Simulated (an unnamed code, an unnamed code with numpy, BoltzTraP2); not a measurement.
# BaTe: deformation potentials from strained cells, part 2 of 2

What does a small strain do to the gap and valleys of BaTe? The cell was relaxed beforehand at this level; its volume lies 10.0 % under that of the starting entry.

unnamed code; DFT LDA, scalar-relativistic, plane waves, PAW.

So far. Step 6 (Strained cell: along z, +0.5 %): At this level the gap is 0.53 eV on the k-mesh of the self-consistent run, which can miss the band edges. Step 7 (Strained cell: along z, -0.5 %): The run ends at a pressure of 0.21 GPa.

### Step 8. Strained cell: shear along [111], +0.5 % (continued)

From the run's Fermi level; bands 1 to 13 are filled. Levels at the listed points:

| k1 | k2 | k3 | band 11 (eV) | band 12 (eV) | band 13 (eV) | band 14 (eV) | band 15 (eV) | band 16 (eV) |
| --- | --- | --- | --- | --- | --- | --- | --- | --- |
| 0 | 0 | 0 | -0.5946 | -0.5946 | -0.5923 | 0.267 | 0.267 | 2.57 |
| 0 | 0.5 | 0.5 | -2.396 | -2.354 | -0.2671 | 0.598 | 2.406 | 2.722 |
| 0.5 | 0 | 0.5 | -2.396 | -2.354 | -0.2671 | 0.598 | 2.406 | 2.722 |
| 0.5 | 0.5 | 0 | -2.396 | -2.354 | -0.2671 | 0.598 | 2.406 | 2.722 |
| 0 | 0.5 | 0.5 | -2.396 | -2.354 | -0.2671 | 0.598 | 2.406 | 2.722 |
| 0.5 | 0 | 0.5 | -2.396 | -2.354 | -0.2671 | 0.598 | 2.406 | 2.722 |
| 0.5 | 0.5 | 0 | -2.396 | -2.354 | -0.2671 | 0.598 | 2.406 | 2.722 |

The run ends at a pressure of 0.03 GPa.

### Step 9. Strained cell: shear along [111], -0.5 %

The same strain reversed: the difference of the two runs gives the linear term.

The cell differs from the one that the last finished run ended in (α 89.4 → 90.6°, β 89.4 → 90.6°, γ 89.4 → 90.6°).

Contents of input.yaml:

```yaml
crystal:
  lattice:
    - [4.114948555, -0.0205747428, -0.0205747428]
    - [-0.0205747428, 4.114948555, -0.0205747428]
    - [-0.0205747428, -0.0205747428, 4.114948555]
  atoms:
    - { symbol: Ba, position: [0.0, 0.0, 0.0] }
    - { symbol: Te, position: [0.5, 0.5, 0.5] }
kpoints:
  mp_grid: { grid: [8, 8, 8] }
hamiltonian:
  xc: lda
scf:
  occupations: { method: gaussian, width: 0.01 }
  n_extra_bands: 7
output:
  forces: true
  stress: true
  eigenvalues: true
  eigenstates:
    kpoints:
      - [0.0, 0.0, 0.0]
      - [0.0, 0.5, 0.5]
      - [0.5, 0.0, 0.5]
      - [0.5, 0.5, 0.0]
      - [0.0, 0.5, 0.5]
      - [0.5, 0.0, 0.5]
      - [0.5, 0.5, 0.0]
  write_potential: true
  volumetric_format: npy
```

Command:

```console
$ dft run input.yaml --threads 2 --pin off --max-ram 5120MiB --backend cpu --events-out ev --progress --plain --runs-dir out
```

Numbers of over 12 decimals in the logs are rounded to 6 here.

The program printed:

```text
[...]
Crystal: 2 atoms, lattice volume = 69.672 Å³
Basis set: ecut = 420 eV, 1357 PW (Γ)
Bands: 20, of which v1, the nominal top of the filled ones, is band 13 counted from 1 (12 counted from 0)
Symmetry: 12 space group operations
[...]
k-points: 65 of 512
[...]
k-point 0: bands = [... 9 lower, -1.3256, 9.0777, 9.0777, 9.0794, 9.9391, 9.9391, 12.2413, 14.2420, ... 3 higher]
  k-point 1: bands = [... 9 lower, -1.1468, 8.1757, 8.9764, 8.9912, 10.0336, 10.5879, 12.9195, 14.2906, ... 3 higher]
  k-point 2: bands = [... 9 lower, -0.7629, 6.9524, 8.7363, 8.7839, 10.2965, 11.7389, 14.1083, 14.4299, ... 3 higher]
  k-point 64: bands = [... 9 lower, -0.1998, 6.1390, 6.1390, 6.1515, 14.3982, 14.3982, 14.5547, 16.3790, ... 3 higher]
[key lines of the parts left out:]
SCF converged after 6 iterations
Free energy (F): -12610.188757 eV
Fermi energy:    9.672105 eV
P = ⅓ Tr σ = 0.0287 GPa (0.287 kbar)
```

The job ended after 4.2 s (2 threads of Arm Neoverse V1, shared host; peak memory 0.37 GiB; 8.2 s of CPU time).

From the run's Fermi level; bands 1 to 13 are filled. Levels at the listed points:

| k1 | k2 | k3 | band 11 (eV) | band 12 (eV) | band 13 (eV) | band 14 (eV) | band 15 (eV) | band 16 (eV) |
| --- | --- | --- | --- | --- | --- | --- | --- | --- |
| 0 | 0 | 0 | -0.5944 | -0.5944 | -0.5927 | 0.267 | 0.267 | 2.569 |
| 0 | 0.5 | 0.5 | -2.397 | -2.353 | -0.2671 | 0.5981 | 2.405 | 2.712 |
| 0.5 | 0 | 0.5 | -2.397 | -2.353 | -0.2671 | 0.5981 | 2.405 | 2.712 |
| 0.5 | 0.5 | 0 | -2.397 | -2.353 | -0.2671 | 0.5981 | 2.405 | 2.712 |
| 0 | 0.5 | 0.5 | -2.397 | -2.353 | -0.2671 | 0.5981 | 2.405 | 2.712 |
| 0.5 | 0 | 0.5 | -2.397 | -2.353 | -0.2671 | 0.5981 | 2.405 | 2.712 |
| 0.5 | 0.5 | 0 | -2.397 | -2.353 | -0.2671 | 0.5981 | 2.405 | 2.712 |

The run ends at a pressure of 0.03 GPa.

### Step 10. Deformation potentials

Levels of different cells share no zero. Differences between bands need none; single edges are taken against the potential at the nuclei and a deep semicore band.

This step: DFT LDA, scalar-relativistic, plane waves, PAW (unnamed code with numpy post-processing).

This step gave:

| Quantity | Value |
| --- | --- |
| bulk modulus | 39.9 GPa |
| conduction volume potential | 1.543 eV, from the deepest semicore band |
| valence volume potential | -0.994 eV, from the deepest semicore band |
| C11 | 91.6 GPa |
| C12 | 14 GPa |
| C44 | 12.2 GPa |
| volume deformation potential of the gap | 2.538 eV, dE_gap/dlnV |
| pressure coefficient of the gap | -63.6 meV/GPa |

Central differences at +-0.005; hydro per unit volume strain; trig: xy = yz = xz; mean over a degenerate set; potential at the nuclei: smooth potential under a Gaussian of 0.2 Å, mean over atoms; neither reference gives absolute potentials. Deformation, by row:

| strain | band | point | kx (Å⁻¹) | ky (Å⁻¹) | kz (Å⁻¹) | dE/d(strain), from the electrostatic potential at the nuclei (eV) | the same from the deepest semicore band (eV) | lowest branch less the mean (eV) | highest branch less the mean (eV) |
| --- | --- | --- | --- | --- | --- | --- | --- | --- | --- |
| hydro | conduction | Γ | 0 | 0 | 0 | 3.255 | 1.543 | 0 | 0 |
| hydro | conduction | M | 0 | -0.763 | -0.763 | 1.52 | -0.192 | - | - |
| hydro | valence | M | 0 | -0.763 | -0.763 | 0.717 | -0.994 | - | - |
| zz | conduction | Γ | 0 | 0 | 0 | 3.251 | 1.512 | -0.635 | 0.635 |
| zz | conduction | M | 0 | -0.763 | -0.763 | 0.236 | -1.503 | - | - |
| zz | conduction | M | -0.763 | -0.763 | 0 | 4.081 | 2.342 | - | - |
| zz | valence | M | 0 | -0.763 | -0.763 | 3.515 | 1.776 | - | - |
| zz | valence | M | -0.763 | -0.763 | 0 | -4.887 | -6.626 | - | - |
| trig | conduction | Γ | 0 | 0 | 0 | -0.001 | 0.014 | 0 | 0 |
| trig | conduction | M | 0 | -0.763 | -0.763 | -0.009 | 0.006 | - | - |
| trig | valence | M | 0 | -0.763 | -0.763 | -0.007 | 0.008 | - | - |

One per cent more volume, by uniform scaling, moves the gap of 0.53 eV by +25 meV.

### Step 11. What came out

```
bulk modulus                            : 39.9 GPa
conduction volume potential             : 1.543 eV, from the deepest semicore band
valence volume potential                : -0.994 eV, from the deepest semicore band
C11                                     : 91.6 GPa
C12                                     : 14 GPa
C44                                     : 12.2 GPa
volume deformation potential of the gap : 2.538 eV, dE_gap/dlnV
pressure coefficient of the gap         : -63.6 meV/GPa
```

The gap changes by 2.54 eV per unit of uniform volume strain, and by -64 meV per GPa of hydrostatic pressure. Uniform shrinking of the cell narrows the gap. Differences between bands need no reference. Shifts of a single edge depend on the reference, and neither one used here is absolute. Spin–orbit coupling is left out, which can shift and split bands of the heavier elements.

[Launcher and loader lines and one remark on files are left out of these logs.]

[Logs are printed without paths, hosts, clocks, repeated set-up lines and the standing remarks that a program may print on its own settings, such as how far it seeks lower states.]

[Hosts, paths, dates, database ids (printed as entryN), source tags and the programs' standing remarks are cut or masked in the printed files.]
